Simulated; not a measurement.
# VI3: parallel and opposed starts

A self-consistent run ends on one state, which hangs on the start. Several orders of VI3 are therefore started and their energies compared.

Calculated with an electronic-structure code; PBEsol with U = 3.2 eV on V d; plane-wave spin-polarised DFT, collinear, default PAW files, self-consistent single point.

### Step 1. The starting structure

The structure is monoclinic, space group Pm (No. 6). Conventional cell: a = 10.426 Å, b = 3.690 Å, c = 10.798 Å, α = 90.00°, β = 118.54°, γ = 90.00°. Nearest to V lie 6 I at 2.80 to 2.81 Å. Nearest to I lie 2 V at 2.81 Å. Nearest to I lie 2 V at 2.80 Å. Nearest to I lie 2 V at 2.81 Å. Farther neighbours and most contacts between anions are not listed.

### Step 2. Run 1 (ferro ++)

A self-consistent run from these starting moments shows which magnetic state they lead to.

All moments start parallel, the simplest order.

input.yaml

```yaml
crystal:
  lattice:
    - [10.4262464938, 0.0, 0.0]
    - [0.0, 3.6900645, 0.0]
    - [-5.1581957179, 0.0, 9.4860260978]
  atoms:
    - { symbol: V, position: [0.6658519, 0.5, 0.33631869], spin: 2.0 }
    - { symbol: V, position: [0.33332237, 0.0, 0.663478], spin: 2.0 }
    - { symbol: I, position: [0.78035947, 0.0, 0.21810028] }
    - { symbol: I, position: [0.43605355, 0.0, 0.21460341] }
    - { symbol: I, position: [0.77860816, 0.0, 0.55766804] }
    - { symbol: I, position: [0.2207009, 0.5, 0.78312095] }
    - { symbol: I, position: [0.56374453, 0.5, 0.78465183] }
    - { symbol: I, position: [0.22135912, 0.5, 0.44205781] }
magnetization:
  spin_polarized: true
kpoints:
  mp_grid: { grid: [4, 6, 4] }
hamiltonian:
  xc: pbesol
  hubbard:
    sites: [{ species: V, l: d, u_eff: 3.2 }]
    projectors: ortho-atomic
scf:
  occupations: { method: fermi_dirac, width: 0.1 }
checkpoint:
  write: ground.run
  compress: false
  write_wavefunctions: false
  write_every: 100000
output:
  write_density: true
  write_potential: true
  elf: true
  volumetric_format: npy
```

Launch:

```
$ dft run input.yaml --threads 8 --pin off --max-ram 15360MiB --backend cpu --events-out ev --progress --plain --runs-dir out
```

Numbers of over 12 decimals in the logs are rounded to 6 here.

What it wrote:

```text
Engine: dft, x86_64-unknown-linux-gnu
Pseudopotentials: kind: paw
Pseudopotential: V, paw, valence charge 13, recommended cutoff 420 eV (normal), V.paw
Pseudopotential: I, paw, valence charge 17, recommended cutoff 420 eV (normal), I.paw
Functional definition: PBEsol
  exchange = pbesol_x
  correlation = pbesol_c
Crystal: 8 atoms, lattice volume = 364.961 Å³
Basis set: ecut = 420 eV, 7115 PW (Γ)
Bands: 80, of which v1, the nominal top of the filled ones, is band 64 counted from 1 (63 counted from 0)
Symmetry: 2 space group operations
Space group: Pm (ITA 6), of the structure as read, at distance tolerance 7.1e-5 Å
Magnetic group: BNS 6.18 (UNI 25), of the structure as read, at distance tolerance 7.1e-5 Å
k-points: 40 of 96 (time reversal used)
Non-local potential: V, projectors of the file, l = 0: 3, l = 1: 2, l = 2: 3, l = 3: 1
Non-local potential: I, projectors of the file, l = 0: 2, l = 1: 2, l = 2: 2, l = 3: 2
PAW form: soft (Blöchl's): semilocal exchange-correlation on the pseudo side does not see the compensation charge
PAW frozen core: V, regenerated for the run's functional, and the local potential with it (the file was generated under x = pbe(κ = 0.804, μ = 0.219515), c = pbe(β = 0.066725))
PAW frozen core: I, regenerated for the run's functional, and the local potential with it (the file was generated under x = pbe(κ = 0.804, μ = 0.219515), c = pbe(β = 0.066725))
PAW one-centre angular grid: V, 590 points (default); XC on 64 Gauss nodes
PAW one-centre angular grid: I, 590 points (default); XC on 64 Gauss nodes
Initial density: superposition of atomic densities (chi_scale 0.1, normalization cell, long waves kept (reshape's long-wave potential 0.20 eV rms))
Starting moments: Σ|m| = 4 μB on 2 of 8 sites
Initial wavefunctions: pseudopotential atomic-orbital guess
Functional: x = pbesol(κ = 0.804, μ = 0.123457), c = pbesol(β = 0.046)
SCF iter   1: F=—  HF=-50373.529998 eV  |F-HF|=—  |Δ(HF+E_count)|=         —  Δρ=9.60e-2 (↑9.60e-2 ↓6.45e-2)  dr2=2.05e2  dr2_m=9.76e-1  M=4.634 μB ∫|m|=6.054 μB  β_m=1.00  ethr=3.10e-3  ⟨swp⟩=8.6  Hψ=27492  notcnv=0  defer=121
preconditioner: auto → none  [metal: Δε(μ)=0.006 eV  Ē_g=7.810 eV  σ=0.100 eV  W_gap=0.01  n_scr=74 (ndim 8)  ℏωp=14.0 eV  f_vac=0.259  D(μ)=10.64/eV (n_scr^D=74)  sad-step TF]
SCF iter   2: F=—  HF=-50364.350239 eV  |F-HF|=—  |Δ(HF+E_count)|=    9.18e0  Δρ=4.51e-2 (↑4.51e-2 ↓2.03e-2)  dr2=1.31e1  dr2_m=6.30e-1  M=4.000 μB ∫|m|=5.170 μB  β_m=0.30  ethr=3.10e-3  ⟨swp⟩=5.2  Hψ=16190  notcnv=0  defer=188
SCF iter   3: F=—  HF=-50362.365795 eV  |F-HF|=—  |Δ(HF+E_count)|=    1.98e0  Δρ=2.58e-2 (↑2.58e-2 ↓1.46e-2)  dr2=6.59e0  dr2_m=1.96e-1  M=4.000 μB ∫|m|=5.371 μB  β_m=1.00  ethr=3.10e-3  ⟨swp⟩=4.4  Hψ=13342  notcnv=0  defer=231
SCF iter   4: F=—  HF=-50362.053253 eV  |F-HF|=—  |Δ(HF+E_count)|=   3.13e-1  Δρ=1.23e-2 (↑6.13e-3 ↓1.23e-2)  dr2=1.19e0  dr2_m=7.23e-2  M=4.000 μB ∫|m|=6.079 μB  β_m=1.00  ethr=3.10e-3  ⟨swp⟩=3.2  Hψ=9826  notcnv=0  defer=372
SCF iter   5: F=—  HF=-50362.201015 eV  |F-HF|=—  |Δ(HF+E_count)|=   1.48e-1  Δρ=1.14e-2 (↑1.14e-2 ↓2.58e-3)  dr2=6.39e-1  dr2_m=1.39e-1  M=4.019 μB ∫|m|=6.877 μB  β_m=1.00  ethr=9.33e-4  ⟨swp⟩=3.5  Hψ=10923  notcnv=0  defer=377
SCF iter   6: F=—  HF=-50362.322568 eV  |F-HF|=—  |Δ(HF+E_count)|=   1.22e-1  Δρ=1.17e-2 (↑1.17e-2 ↓2.65e-3)  dr2=1.27e0  dr2_m=1.06e-1  M=4.019 μB ∫|m|=6.968 μB  β_m=0.30  ethr=4.99e-4  ⟨swp⟩=3.1  Hψ=7683  notcnv=0  defer=377
SCF iter   7: F=—  HF=-50362.353688 eV  |F-HF|=—  |Δ(HF+E_count)|=   3.11e-2  Δρ=5.52e-3 (↑5.52e-3 ↓5.91e-4)  dr2=2.08e-1  dr2_m=2.42e-2  M=4.005 μB ∫|m|=6.618 μB  β_m=0.30  ethr=4.99e-4  ⟨swp⟩=3.0  Hψ=8002  notcnv=0  defer=376
SCF iter   8: F=—  HF=-50362.419520 eV  |F-HF|=—  |Δ(HF+E_count)|=   6.58e-2  Δρ=4.60e-3 (↑4.60e-3 ↓5.57e-4)  dr2=1.24e-1  dr2_m=1.52e-2  M=4.006 μB ∫|m|=6.549 μB  β_m=0.30  ethr=1.63e-4  ⟨swp⟩=1.1  Hψ=6827  notcnv=0  defer=384
Mixer restart at iter 8: flushing history
spin-set hold released at iteration 8 (site moments contracting): the magnetisation degrees of freedom join the quasi-Newton model from the next iteration; the mixer history was flushed
SCF iter   9: F=—  HF=-50362.502428 eV  |F-HF|=—  |Δ(HF+E_count)|=   8.29e-2  Δρ=7.01e-3 (↑7.01e-3 ↓1.68e-3)  dr2=5.67e-1  dr2_m=2.87e-2  M=4.027 μB ∫|m|=6.841 μB  β_m=0.16  ethr=9.71e-5  ⟨swp⟩=3.0  Hψ=11038  notcnv=0  defer=384  recentre
[...]
SCF iter  36: F=—  HF=-50362.686991 eV  |F-HF|=—  |Δ(HF+E_count)|=   9.74e-7  Δρ=9.24e-6 (↑9.24e-6 ↓2.73e-6)  dr2=7.45e-7  dr2_m=5.16e-8  M=4.002 μB ∫|m|=5.889 μB  β_m=0.67  ethr=8.99e-11  ⟨swp⟩=3.0  Hψ=12781  notcnv=0
SCF iter  37: F=—  HF=-50362.686991 eV  |F-HF|=—  |Δ(HF+E_count)|=   1.87e-7  Δρ=5.30e-6 (↑5.30e-6 ↓4.14e-6)  dr2=5.43e-7  dr2_m=1.27e-8  M=4.002 μB ∫|m|=5.889 μB  β_m=0.54  ethr=8.99e-11  ⟨swp⟩=3.0  Hψ=12782  notcnv=0
SCF iter  38: F=—  HF=-50362.686991 eV  |F-HF|=—  |Δ(HF+E_count)|=   2.27e-7  Δρ=4.08e-6 (↑4.08e-6 ↓1.73e-6)  dr2=1.34e-7  dr2_m=2.25e-8  M=4.002 μB ∫|m|=5.889 μB  β_m=0.48  ethr=8.99e-11  ⟨swp⟩=2.7  Hψ=11830  notcnv=0
SCF iter  39: F=—  HF=-50362.686991 eV  |F-HF|=—  |Δ(HF+E_count)|=   8.03e-8  Δρ=3.71e-6 (↑3.71e-6 ↓2.91e-6)  dr2=2.83e-7  dr2_m=1.06e-8  M=4.002 μB ∫|m|=5.889 μB  β_m=0.37  ethr=7.81e-11  ⟨swp⟩=4.9  Hψ=16629  notcnv=0
SCF iter  40: F=-50362.686991 eV  HF=-50362.686991 eV  |F-HF|=2.30e-8  |Δ(HF+E_count)|=   4.31e-9  Δρ=2.47e-6 (↑2.47e-6 ↓7.29e-7)  dr2=3.51e-8  dr2_m=7.45e-9  M=4.002 μB ∫|m|=5.889 μB  ethr=7.81e-11  ⟨swp⟩=1.0  Hψ=16597  notcnv=0
SCF 1 converged in 40 iterations: F = -50362.686991 eV  dr2 = 3.51e-8
  greatest PAW one-centre occupation: 0.999 electrons in one spin orbital (limit 2), on the V atom at site 0 (counted from 0), in its partial waves of l = 0
Initial density: read from a saved state, or passed on in memory by an earlier SCF of this step, an earlier step, the calling program or the single point that the run made first
Starting moments: Σ|m| = 4 μB on 2 of 8 sites; this step starts from the density that it was given
Initial wavefunctions: those read from a saved state, or passed on in memory by an earlier step or the calling program
iter 1 solved again at ethr=2.75e-11 eV; its pass at ethr=7.81e-7 eV (dr2=3.52e-8 eV) is discarded
SCF iter   1: F=—  HF=-50362.686991 eV  |F-HF|=—  |Δ(HF+E_count)|=         —  Δρ=2.46e-6 (↑2.46e-6 ↓7.29e-7)  dr2=3.52e-8  dr2_m=7.44e-9  M=4.002 μB ∫|m|=5.889 μB  ethr=2.75e-11  ⟨swp⟩=1.0  Hψ=27759  notcnv=0
preconditioner: auto → Resta (q_TF=auto, 2.291 Å⁻¹)  ε∞=3.7  [insulator: Δε(μ)=0.866 eV  Ē_g=8.521 eV  σ=0.100 eV  W_gap=0.97  n_scr=74 (ndim 8)  ℏωp=14.0 eV  f_vac=0.278  D(μ)=0.11/eV (n_scr^D=0)  ε∞_Penn≈3.7  vacuum switching on, ρ_ref=5.3e-3 e/Å³]
spin=Collinear: Resta preconditioning applied to the charge; magnetization (m = ρ↑ − ρ↓) channel mixes plain (no charge-response kernel on spin).
SCF iter   2: F=—  HF=-50362.686990 eV  |F-HF|=—  |Δ(HF+E_count)|=   1.19e-6  Δρ=2.50e-5 (↑2.50e-5 ↓1.53e-5)  dr2=1.10e-5  dr2_m=1.68e-7  M=4.002 μB ∫|m|=5.891 μB  ethr=7.81e-7  ⟨swp⟩=1.0  Hψ=17120  notcnv=0
SCF iter   3: F=—  HF=-50362.686991 eV  |F-HF|=—  |Δ(HF+E_count)|=   9.13e-7  Δρ=2.43e-6 (↑2.30e-6 ↓2.43e-6)  dr2=1.14e-7  dr2_m=4.90e-9  M=4.002 μB ∫|m|=5.889 μB  ethr=1.01e-8  ⟨swp⟩=1.0  Hψ=13200  notcnv=0
SCF iter   4: F=-50362.686991 eV  HF=-50362.686991 eV  |F-HF|=8.88e-10  |Δ(HF+E_count)|=   3.18e-7  Δρ=2.84e-7 (↑2.84e-7 ↓1.28e-7)  dr2=1.11e-9  dr2_m=5.23e-11  M=4.002 μB ∫|m|=5.889 μB  ethr=7.81e-11  ⟨swp⟩=1.0  Hψ=13120  notcnv=0
an SCF along what the orbitals of the run's state read of its open shells (or to have them read: on a GPU, or by another smearing), with the run's symmetry operations kept, reached no lower state that the run goes on to. This is no proof of a minimum
WARN: The output density's exchange-correlation potential varies sharply where the density is thin. Do not read a vacuum level from v_tot or v_xc, or from such a field of the output density. On a cell that repeats whose density bears no net charge and no dipole along the vacuum's axis use v_es (v_loc + v_h of the components); under efield.dipole_correction with no amplitude use v_es + v_field, which holds any externa [...]
SCF converged after 40 iterations
Magnetization: 4.0016 μB (66.0008 up, 61.9992 down)
Absolute magnetization: 5.8913 μB (∫|ρ↑−ρ↓|, with the PAW one-centre terms)
Spin contamination: 0.3188 ħ² per cell (⟨S²⟩ above its minimum at these occupations)
Per-site moments (μB) at R_I (Å): [(2.184765, 1.153093), (2.185669, 1.153264), (-0.112159, 1.160510), (-0.106281, 1.156724), (-0.097413, 1.153093), (-0.110923, 1.159499), (-0.108330, 1.158277), (-0.097204, 1.153264)]
Free energy (F): -50362.686991 eV
Harris-Foulkes:  -50362.686991 eV  (|F-HF|=2.30e-8)
Internal energy: -50362.680105 eV  (E = F + TS)
E sigma→0 (E₀):  -50362.683548 eV
Entropy (-TS):   -0.006886 eV (-0.861 meV/atom)
Fermi energy:    3.805325 eV
--- Per-component energies (eV) ---
  E_band       = -3152.853124
  E_kinetic    = 1797.213727
  E_local      = -21489.168441  (includes V_loc(G=0)·N_el)
  E_nonlocal   = -613.805041
  E_hartree    = 10573.538444
  E_xc         = -1014.838762
  E_vxc        = -1090.515879  (∫ρ·V_xc dr)
  E_hubbard    = 3.664853  (on-site DFT+U / exact-exchange correction)
  E_vhub       = -4.132261  (the Hubbard potential's part of the band-sum identity)
  E_paw        = -30595.037732  (= ΣΔE_a)
  E_vpaw       = -2899.509102  (= ΣTr[D̂ρ^β])
  E_aug_tail   = 0.000593  (compensation charges beyond the density's cutoff)
  E_ewald      = -9027.019956
  E_core_change = 2.772211  (= ΣΔE_core)
  E_smearing   = -0.006886  (= −TS)
  E_closure    = -0.000000  (closes the sum)
  Σ components = -50362.686991   (vs F -50362.686991, Δ=0.00e0)
--- Band table (eV; the first three rows and the last of 80) ---
  k-point 0 ↑: bands = [... 60 lower, 2.2579, 2.6362, 2.8389, 2.9977, 3.1870, 3.3726, 4.5613, 4.8105, ... 12 higher]
  k-point 1 ↑: bands = [... 60 lower, 2.2872, 2.7136, 2.8575, 2.9788, 3.0409, 3.2615, 4.5574, 4.8271, ... 12 higher]
  k-point 2 ↑: bands = [... 60 lower, 2.3489, 2.8249, 2.8359, 2.8855, 2.9504, 3.1110, 4.5539, 4.8429, ... 12 higher]
  k-point 39 ↓: bands = [... 60 lower, 3.0740, 3.0746, 5.8051, 5.8069, 6.4679, 6.4692, 6.8560, 6.8571, ... 12 higher]
Occupation matrices written to <dir>
```

Elapsed: 3.1 min, on 8 threads of Intel Xeon at 2.70GHz, shared host; peak memory 5.5 GiB; 22 min of CPU time.

Reading the cycles: dr2 is the Hartree energy of the density residual (eV), the measure of convergence; HF is the Harris–Foulkes estimate of the energy, which meets the free energy F at convergence.

Site moment by atom:

```
atom  site moment (μB)
  V1              2.18
  V2              2.19
  I3             -0.11
  I4             -0.11
  I5             -0.10
  I6             -0.11
  I7             -0.11
  I8             -0.10
```

The run ends ferromagnetic, with moments up to 2.19 μB.

Spin density in the ac plane at fractional y = 0.000, with atoms of V and I within 0.2 Å of it.

Ten even steps from '0' (0.0 e/Å³) to '9' (2.2 e/Å³), each cell a mean:
```
00000000000000000000000000000
00000000000000000000000000000
00000000000000000000000000000
00000000000000000000000000000
00000000000000000000000000000
00000000001100000000000000000
00000000024310000000000000000
00000001489510000000000000000
00000002585200000000000000000
00000000331000000000000000000
00000000000000000000000000000
00000000000000000000000000000
00000000000000000000000000000
00000000000000000000000000000
00000000000000000000000000000
00000000000000000000000000000
00000000000000000000000000000
00000000000000000000000000000
00000000000000000000000000000
00000000000000000000000000000
00000000000000000000000000000
00000000000000000000000000000
00000000000000000000000000000
00000000000000000000000000000
```
Columns run along a (10.4 Å), rows up along c (10.8 Å). Atoms in or near the plane, at fractional coordinates: V at (0.33, 0.66), I at (0.78, 0.22), I at (0.44, 0.21), I at (0.78, 0.56).

Valence density in the ac plane at fractional y = 0.000, with atoms of V and I within 0.2 Å of it. It is the smooth field of the valence electrons, not physical close to the nuclei.

Ten steps, logarithmic in the rise over the least value, from '_' (0 e/Å³) to '@' (17 e/Å³), each cell a mean:
```
__________________________________________________________
__________________________________________________________
__________________________________________________________
__________________________________________________________
________________..__......____..__________________________
____________........----::......__________________________
____________....--**##**--......________________....______
____________..--##@@@@##==..______________....::::::....__
____________..++%%@@%%++::______________..::==++++--::..__
____________..--****==..______________..--++%%@@##==::..__
____________..::::::..______________..::==%%@@@@##--::____
____________......__________________..--++##%%**==::..____
____________....____________________..::--====--::..______
____________________________________..::::::::....________
______________________________......................______
________________________..::::::..............::::::....__
____________________..::--====--::........::--====--::..__
__________________..::==##%%##==::......::++##%%##==::..__
________________..::==##@@@@##==::....::==%%@@@@##==::____
________________..--++%%@@%%++::......--++%%@@##==::..____
________________..::==++++--::..____..::======--::..______
________________..::::::::....______..::::::::..__________
__________________......______________......______________
__________________________________________________________
```
Columns run along a (10.4 Å), rows up along c (10.8 Å). Atoms in or near the plane, at fractional coordinates: V at (0.33, 0.66), I at (0.78, 0.22), I at (0.44, 0.21), I at (0.78, 0.56).

ELF in the ac plane at fractional y = 0.000, with atoms of V and I within 0.2 Å of it. It is the smooth field of the valence electrons, not physical close to the nuclei.

Ten even steps from '_' (0.00) to '@' (0.82), each cell a mean:
```
__________________________________________________________
__________________________________________________________
__________________________________________________________
________________..................________________________
____________..........::............______________..::..__
__________..........==++::..........__________::==++++==..
__________......::++@@%%--........________::++%%%%@@%%##--
________....::==%%%%%%@@**::....________--%%@@@@@@@@@@%%==
__________..::**@@@@%%**::....______..++@@@@%%####%%@@@@++
____________..--####--____________..++@@@@##==--++%%@@@@==
______________..--::______________==%%@@##====--++%%@@##::
__________....::......__________..++%%%%**==--++##%%##--__
________............____________..==######****####==..____
__________........________......__::==**##****==::........
______________________..==****==::..::------::::--++****--
____________________::##@@@@%%##**--......--++**%%@@@@@@++
..________________==%%@@%%########++::::==**##**##%%@@@@**
________________==%%@@%%++--==**##==::==****==--++##@@@@++
______________==%%@@%%++==--==****::--****====--++%%@@%%--
____________::##@@%%##==--==####==..++##**==--++##@@%%**..
__________..==##@@%%%%####%%%%++..::##%%%%####%%@@%%**::__
__________..==##@@@@@@@@@@@@**..__==@@@@@@@@@@@@##++::____
__________..--++##%%@@@@%%++..____==##%%@@%%##++--..______
______________..::----::..________..::--::::..____________
```
Columns run along a (10.4 Å), rows up along c (10.8 Å). Atoms in or near the plane, at fractional coordinates: V at (0.33, 0.66), I at (0.78, 0.22), I at (0.44, 0.21), I at (0.78, 0.56).

(Continued in part 2 of 3.)

[Logs and program files are shortened in this print: banners, set-up blocks, solver, clock and traceback lines can be left out without a mark of their own.]

[Logs are printed without paths, hosts, clocks, repeated set-up lines and the standing remarks that a program may print on its own settings, such as how far it seeks lower states.]

[Hosts, paths, dates, database ids (printed as entryN), source tags and the programs' standing remarks are cut or masked in the printed files.]

[Where a cell is said to come from a database of computed structures, the database is the Materials Project.]
